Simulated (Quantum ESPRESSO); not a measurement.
# Monolayer T-PbI2, strain +3 %: surface electronic structure

Aim: the bands that angle-resolved photoemission would see on monolayer T-PbI2, strain +3 %, and the vacuum level. Spin–orbit coupling is left out of the bands unless a step names it.

Main program and level: Quantum ESPRESSO 7.5; DFT, PBEsol, plane waves, ultrasoft GBRV pseudopotentials, scalar-relativistic.

## Step 1: The starting structure

The cell holds 3 atoms: 2 I and 1 Pb. Its edges and angles: a = 4.692 Å, b = 4.692 Å, c = 18.698 Å, α = 90.0°, β = 90.0°, γ = 120.0°. It derives from PbI2. How the cell was made: sheets cut from a layered crystal; 1 sheet; biaxial strain (%): 3. Regions: L1, 1 atom (1 I); L2, 1 atom (1 Pb); L3, 1 atom (1 I). Vacuum lies along c.

## Step 2: Relaxing the atoms

Levels and vacuum steps follow bond lengths, so the atoms are relaxed first. A dispersion term is on.

Input file relax.in:

```
&control
  calculation = 'relax'
  prefix = 'pes'
  outdir = './tmp'
  pseudo_dir = './pp'
  tprnfor = .true.
  nstep = 45
  forc_conv_thr = 0.00117
/
&system
  ibrav = 0
  nat = 3
  ntyp = 2
  ecutwfc = 40.0
  ecutrho = 200.0
  occupations = 'smearing'
  nbnd = 22
  smearing = 'fd'
  degauss = 0.00147
  vdw_corr = 'dft-d3'
  dftd3_version = 4
/
&electrons
  conv_thr = 1.8e-08
  mixing_beta = 0.3
  electron_maxstep = 120
  mixing_mode = 'local-TF'
/
&ions
/
ATOMIC_SPECIES
I 126.9045 i_pbesol_v1.uspp.F.UPF
Pb 207.2000 pb_pbesol_v1.uspp.F.UPF
CELL_PARAMETERS angstrom
 4.691650000 0.000000000 0.000000000
 -2.345825000 4.063088085 0.000000000
 0.000000000 0.000000000 18.697810000
ATOMIC_POSITIONS crystal
I 0.333333333 0.666666667 0.598883506
Pb 0.000000000 0.000000000 0.500000000
I 0.666666667 0.333333333 0.401116494
K_POINTS automatic
6 6 1 0 0 0
```

On the command line:

```
$ OMP_NUM_THREADS=1 mpirun -n 4 pw.x -nk 4 -in relax.in > relax.out
```

Log:

```text
Program PWSCF v.7.5 starts

     This program is part of the open-source Quantum ESPRESSO suite
     for quantum simulation of materials; please cite
         "P. Giannozzi et al., J. Phys.:Condens. Matter 21 395502 (2009);
         "P. Giannozzi et al., J. Phys.:Condens. Matter 29 465901 (2017);
         "P. Giannozzi et al., J. Chem. Phys. 152 154105 (2020);
          URL
     in publications or presentations arising from this work. More details at

     Parallel version (MPI & OpenMP), running on       4 processor cores
     Number of MPI processes:                 4
     Threads/MPI process:                     1

     MPI processes distributed on     1 nodes
     101261 MiB available memory on the printing compute node when the environment starts

     Current dimensions of program PWSCF are:
     Max number of different atomic species (ntypx) = 10
     Max number of k-points (npk) =  40000
     Max angular momentum in pseudopotentials (lmaxx) =  4
     Message from routine setup:
     using ibrav=0 with symmetry is DISCOURAGED, use correct ibrav instead

     K-points division:     npool     =       4
     Subspace diagonalization in iterative solution of the eigenvalue problem:
     a serial algorithm will be used

     G-vector sticks info
     --------------------
     sticks:   dense  smooth     PW     G-vecs:    dense   smooth      PW
     Sum        1069     859    253               114735    82193   12845

     Using Slab Decomposition

     bravais-lattice index     =            0
     lattice parameter (alat)  =       8.8659  a.u.
     unit-cell volume          =    2405.2996 (a.u.)^3
     number of atoms/cell      =            3
     number of atomic types    =            2
     number of electrons       =        28.00
     number of Kohn-Sham states=           22
     kinetic-energy cutoff     =      40.0000  Ry
     charge density cutoff     =     200.0000  Ry
     scf convergence threshold =      1.8E-08
     mixing beta               =       0.3000
     number of iterations used =            8  local-TF  mixing
     energy convergence thresh.=      1.0E-04
     force convergence thresh. =      1.2E-03
     Exchange-correlation= SLA  PW   PSX  PSC
                           (   1   4  10   8   0   0   0)
     nstep                     =           45

     celldm(1)=   8.865934  celldm(2)=   0.000000  celldm(3)=   0.000000
     celldm(4)=   0.000000  celldm(5)=   0.000000  celldm(6)=   0.000000

     crystal axes: (cart. coord. in units of alat)
               a(1) = (   1.000000   0.000000   0.000000 )
               a(2) = (  -0.500000   0.866025   0.000000 )
               a(3) = (   0.000000   0.000000   3.985338 )

     reciprocal axes: (cart. coord. in units 2 pi/alat)
               b(1) = (  1.000000  0.577350 -0.000000 )
               b(2) = (  0.000000  1.154701  0.000000 )
               b(3) = (  0.000000 -0.000000  0.250920 )

     PseudoPot. # 1 for I  read from file:
     ./pp/i_pbesol_v1.uspp.F.UPF
     Pseudo is Ultrasoft + core correction, Zval =  7.0
     Generated by new atomic code, or converted to UPF format
     Using radial grid of  893 points,  6 beta functions with:
                l(1) =   0
                l(2) =   0
                l(3) =   1
                l(4) =   1
                l(5) =   2
                l(6) =   2
     Q(r) pseudized with  8 coefficients,  rinner =    1.500   1.500   1.500
                                                       1.500   1.500

     PseudoPot. # 2 for Pb read from file:
     ./pp/pb_pbesol_v1.uspp.F.UPF
     Pseudo is Ultrasoft + core correction, Zval = 14.0
     Generated by new atomic code, or converted to UPF format
     Using radial grid of  899 points,  6 beta functions with:
                l(1) =   0
                l(2) =   0
                l(3) =   1
                l(4) =   1
                l(5) =   2
                l(6) =   2
     Q(r) pseudized with  6 coefficients,  rinner =    1.000   1.000   1.000
                                                       1.000   1.000

     atomic species   valence    mass     pseudopotential
     I                 7.00   126.90450     I ( 1.00)
     Pb               14.00   207.20000     Pb( 1.00)

     12 Sym. Ops., with inversion, found

   Cartesian axes

     site n.     atom                  positions (alat units)
         1        I      tau(   1) = (  -0.0000000   0.5773503   2.3867531  )
         2        Pb     tau(   2) = (   0.0000000   0.0000000   1.9926689  )
         3        I      tau(   3) = (   0.5000000   0.2886751   1.5985847  )

     --------------------------------------------
     DFT-D3 Dispersion Correction (3-body terms):
     --------------------------------------------
       Reference C6 values for interpolation:

         atom   Coordination number   C6
         I          0.000           703.93
         I          0.997           717.00
         Pb         0.000          1477.63
         Pb         0.938          1266.00
         Pb         1.936          1088.91
         Pb         2.908          1048.37
         Pb         3.910           910.57

       Values used:

         atom   Coordination number  R0_AB[au]  C6      C8
         I          2.410            3.532    717.00  65856.01
         Pb         4.544            4.041    910.59 144160.45
         I          2.410            3.532    717.00  65856.01

         Molecular C6 ( Ry / a.u.^6 ) =      7006.65

     number of k points=     7  Fermi-Dirac smearing, width (Ry)=  0.0015
                       cart. coord. in units 2pi/alat
        k(    1) = (   0.0000000   0.0000000   0.0000000), wk =   0.0555556
        k(    2) = (   0.0000000   0.1924501   0.0000000), wk =   0.3333333
        k(    3) = (   0.0000000   0.3849002   0.0000000), wk =   0.3333333
        k(    4) = (   0.0000000  -0.5773503   0.0000000), wk =   0.1666667
        k(    5) = (   0.1666667   0.2886751   0.0000000), wk =   0.3333333
        k(    6) = (   0.1666667   0.4811252   0.0000000), wk =   0.6666667
        k(    7) = (   0.3333333   0.5773503   0.0000000), wk =   0.1111111

     Dense  grid:   114735 G-vectors     FFT dimensions: (  40,  40, 160)

     Smooth grid:    82193 G-vectors     FFT dimensions: (  36,  36, 144)

     Estimated max dynamical RAM per process >     173.67 MB

     Estimated total dynamical RAM >     610.63 MB

     Check: negative core charge=   -0.000004

     Initial potential from superposition of free atoms

     starting charge      27.9977, renormalised to      28.0000

     negative rho (up, down):  1.811E-02 0.000E+00
[...]
Davidson diagonalization with overlap
     ethr =  1.20E-11,  avg # of iterations =  2.0

     negative rho (up, down):  1.771E-02 0.000E+00

     total cpu time spent up to now is      172.4 secs

     End of self-consistent calculation

[...]
k = 0.0000-0.5774 0.0000 ( 10300 PWs)   bands (ev):

[...]
k = 0.1667 0.4811 0.0000 ( 10300 PWs)   bands (ev):

[...]
k = 0.3333 0.5774 0.0000 ( 10311 PWs)   bands (ev):

[...]
1.5936   4.0409   4.3845   4.3845   4.8929   5.4528

     the Fermi energy is    -2.0441 ev

!    total energy              =    -294.31755525 Ry
     estimated scf accuracy    <          1.9E-10 Ry
     smearing contrib. (-TS)   =       0.00000000 Ry
     internal energy E=F+TS    =    -294.31755525 Ry

     The total energy is F=E-TS. E is the sum of the following terms:
     one-electron contribution =    -528.26348042 Ry
     hartree contribution      =     271.69728833 Ry
     xc contribution           =    -158.73079438 Ry
     ewald contribution        =     121.02059845 Ry
     DFT-D3 Dispersion         =      -0.04116724 Ry

     convergence has been achieved in  10 iterations

     negative rho (up, down):  1.771E-02 0.000E+00

     Forces acting on atoms (cartesian axes, Ry/au):

     atom    1 type  1   force =    -0.00000000   -0.00000000    0.00006531
     atom    2 type  2   force =     0.00000000    0.00000000    0.00000000
     atom    3 type  1   force =    -0.00000000   -0.00000000   -0.00006531

     Total force =     0.000092     Total SCF correction =     0.000006
     Energy error            =      2.5E-04 Ry
     Gradient error          =      6.5E-05 Ry/Bohr

     number of scf cycles    =   7
     number of bfgs steps    =   6

     energy             old  =    -294.3173009758 Ry
     energy             new  =    -294.3175552470 Ry

     CASE: energy            _new < energy            _old

     new trust radius        =       0.0009815235 bohr
     new conv_thr            =       0.0000000002 Ry

ATOMIC_POSITIONS (crystal)
I                0.3333333330        0.6666666670        0.5939327742
Pb               0.0000000000        0.0000000000        0.5000000000
I                0.6666666670        0.3333333330        0.4060672258

     XML data file
     NEW-OLD atomic charge density approx. for the potential

     Check: negative core charge=   -0.000004

     negative rho (up, down):  1.770E-02 0.000E+00

     total cpu time spent up to now is      173.3 secs

     per-process dynamical memory:    88.1 Mb

     Self-consistent Calculation

     iteration #  1     ecut=    40.00 Ry     beta= 0.30
     Davidson diagonalization with overlap
     ethr =  1.00E-06,  avg # of iterations =  2.0

     Threshold (ethr) on eigenvalues was too large:
     Diagonalizing with lowered threshold

     Davidson diagonalization with overlap
     ethr =  3.59E-11,  avg # of iterations =  5.1

     negative rho (up, down):  1.770E-02 0.000E+00

     total cpu time spent up to now is      176.5 secs

     total energy              =    -294.31755532 Ry
     estimated scf accuracy    <       0.00000002 Ry

     iteration #  2     ecut=    40.00 Ry     beta= 0.30
     Davidson diagonalization with overlap
     ethr =  7.91E-11,  avg # of iterations =  1.0

     negative rho (up, down):  1.770E-02 0.000E+00

     total cpu time spent up to now is      178.5 secs

     total energy              =    -294.31755531 Ry
     estimated scf accuracy    <       0.00000001 Ry

     iteration #  3     ecut=    40.00 Ry     beta= 0.30
     Davidson diagonalization with overlap
     ethr =  5.27E-11,  avg # of iterations =  2.0

     negative rho (up, down):  1.771E-02 0.000E+00

     total cpu time spent up to now is      180.6 secs

     total energy              =    -294.31755531 Ry
     estimated scf accuracy    <          6.6E-10 Ry

     iteration #  4     ecut=    40.00 Ry     beta= 0.30
     Davidson diagonalization with overlap
     ethr =  2.35E-12,  avg # of iterations =  2.3

     negative rho (up, down):  1.770E-02 0.000E+00

     total cpu time spent up to now is      181.9 secs

     End of self-consistent calculation

          k = 0.0000 0.0000 0.0000 ( 10205 PWs)   bands (ev):

[...]
0.4205   2.6654   3.0610   3.4488   4.4832   4.7718

          k = 0.0000 0.1925 0.0000 ( 10257 PWs)   bands (ev):

[...]
0.7078   3.0321   3.1664   3.8002   3.9726   4.7504

          k = 0.0000 0.3849 0.0000 ( 10276 PWs)   bands (ev):

[...]
1.4700   3.0912   3.6636   3.9526   4.6215   4.8511

          k = 0.0000-0.5774 0.0000 ( 10300 PWs)   bands (ev):

   -18.7773 -18.7374 -18.7278 -18.7159 -18.7036 -14.1684 -14.0093 -10.1191
    -5.7093  -4.7554  -4.5183  -3.6227  -3.5964  -3.4539   0.3212   1.3067
     1.6981   2.8933   4.6859   4.6977   4.8983   5.1309

          k = 0.1667 0.2887 0.0000 ( 10267 PWs)   bands (ev):

   -18.7598 -18.7400 -18.7284 -18.7179 -18.7099 -14.4327 -14.0282  -9.8072
    -5.0600  -4.9051  -4.1595  -3.7981  -3.5559  -2.9880   0.4426   0.8576
     1.1941   3.3272   3.5456   3.8378   4.1583   4.5340

          k = 0.1667 0.4811 0.0000 ( 10300 PWs)   bands (ev):

   -18.7699 -18.7436 -18.7259 -18.7161 -18.7067 -14.1832 -13.9935 -10.1097
    -5.5313  -5.0840  -4.6144  -3.7944  -3.5675  -3.0906   0.7958   1.1721
     1.5903   3.3023   4.2588   4.5536   4.6169   5.0899

          k = 0.3333 0.5774 0.0000 ( 10311 PWs)   bands (ev):

   -18.7585 -18.7585 -18.7234 -18.7120 -18.7120 -14.0369 -14.0369 -10.2119
    -5.3650  -5.3650  -5.0151  -3.6890  -3.6890  -2.9586   1.2723   1.2723
     1.5929   4.0417   4.3850   4.3850   4.8929   5.4528

     the Fermi energy is    -2.0441 ev

!    total energy              =    -294.31755531 Ry
     estimated scf accuracy    <          1.2E-10 Ry
     smearing contrib. (-TS)   =       0.00000000 Ry
     internal energy E=F+TS    =    -294.31755531 Ry

     The total energy is F=E-TS. E is the sum of the following terms:
     one-electron contribution =    -528.19543226 Ry
     hartree contribution      =     271.66295193 Ry
     xc contribution           =    -158.73048750 Ry
     ewald contribution        =     120.98657654 Ry
     DFT-D3 Dispersion         =      -0.04116403 Ry

     convergence has been achieved in   4 iterations

     negative rho (up, down):  1.770E-02 0.000E+00

     Forces acting on atoms (cartesian axes, Ry/au):

     atom    1 type  1   force =     0.00000000   -0.00000000   -0.00000161
     atom    2 type  2   force =    -0.00000000   -0.00000000    0.00000000
     atom    3 type  1   force =    -0.00000000   -0.00000000    0.00000161

     Total force =     0.000002     Total SCF correction =     0.000018
     SCF correction compared to forces is large: reduce conv_thr to get better values
     Energy error            =      6.5E-08 Ry
     Gradient error          =      1.6E-06 Ry/Bohr

     bfgs converged in   8 scf cycles and   7 bfgs steps
     (criteria: energy <  1.0E-04 Ry, force <  1.2E-03 Ry/Bohr)

     End of BFGS Geometry Optimization

     Final energy             =    -294.3175553124 Ry

     File ./tmp/pes.bfgs deleted, as requested
Begin final coordinates

ATOMIC_POSITIONS (crystal)
I                0.3333333330        0.6666666670        0.5939327742
Pb               0.0000000000        0.0000000000        0.5000000000
I                0.6666666670        0.3333333330        0.4060672258
End final coordinates

     XML data file, charge density, pseudopotentials, collected wavefunctions

     Called by init_run:

     Called by electrons:

     Called by c_bands:

     Called by *egterg:

     Called by h_psi:
                                        0.00s GPU  (     564 calls)

     General routines

     Parallel routines

=------------------------------------------------------------------------------=
   JOB DONE.
=------------------------------------------------------------------------------=
```

The job ended after 3.1 min (4 MPI ranks of Intel Xeon at 2.70GHz, shared host).

Relaxation path:

| step | energy less that of the first step (eV) | largest force (eV/Å) |
| --- | --- | --- |
| 1 | 0.0000 | 0.2930 |
| 2 | -0.0034 | 0.2745 |
| 3 | -0.0069 | 0.2542 |
| 4 | -0.0117 | 0.2235 |
| 5 | -0.0177 | 0.1768 |
| 6 | -0.0240 | 0.1055 |
| 7 | -0.0274 | 0.0017 |
| 8 | -0.0274 | 0.0000 |

The atoms that moved most (Å):

| atom | dx | dy | dz | length |
| --- | --- | --- | --- | --- |
| I3 | 0.000 | 0.000 | 0.093 | 0.093 |
| I1 | 0.000 | 0.000 | -0.093 | 0.093 |

The relaxed structure:

```xyz
3
Lattice="4.6917 0.0000 0.0000 -2.3458 4.0631 0.0000 0.0000 0.0000 18.6978" Properties=species:S:1:pos:R:3
I     0.0000    2.7087   11.1052
Pb    0.0000    0.0000    9.3489
I     2.3458    1.3544    7.5926
```

Numbers from this step:

```
free energy       : -4004.3943 eV
Fermi energy      : -2.044 eV
gap on the k-mesh : 2.302 eV
```

The relaxation ends 9.1 meV an atom lower, with a largest force of 4.1e-5 eV/Å.

(Part 1 of 3 ends here.)

[Logs are printed without paths, hosts, clocks, repeated set-up lines and the standing remarks that a program may print on its own settings, such as how far it seeks lower states.]

[Hosts, paths, dates, database ids (printed as entryN), source tags and the programs' standing remarks are cut or masked in the printed files.]

[Maps of the electrostatic potential energy from the unnamed code leave out the sawtooth potential of an applied field or a dipole correction, so their vacuum need not be flat; work functions include it.]
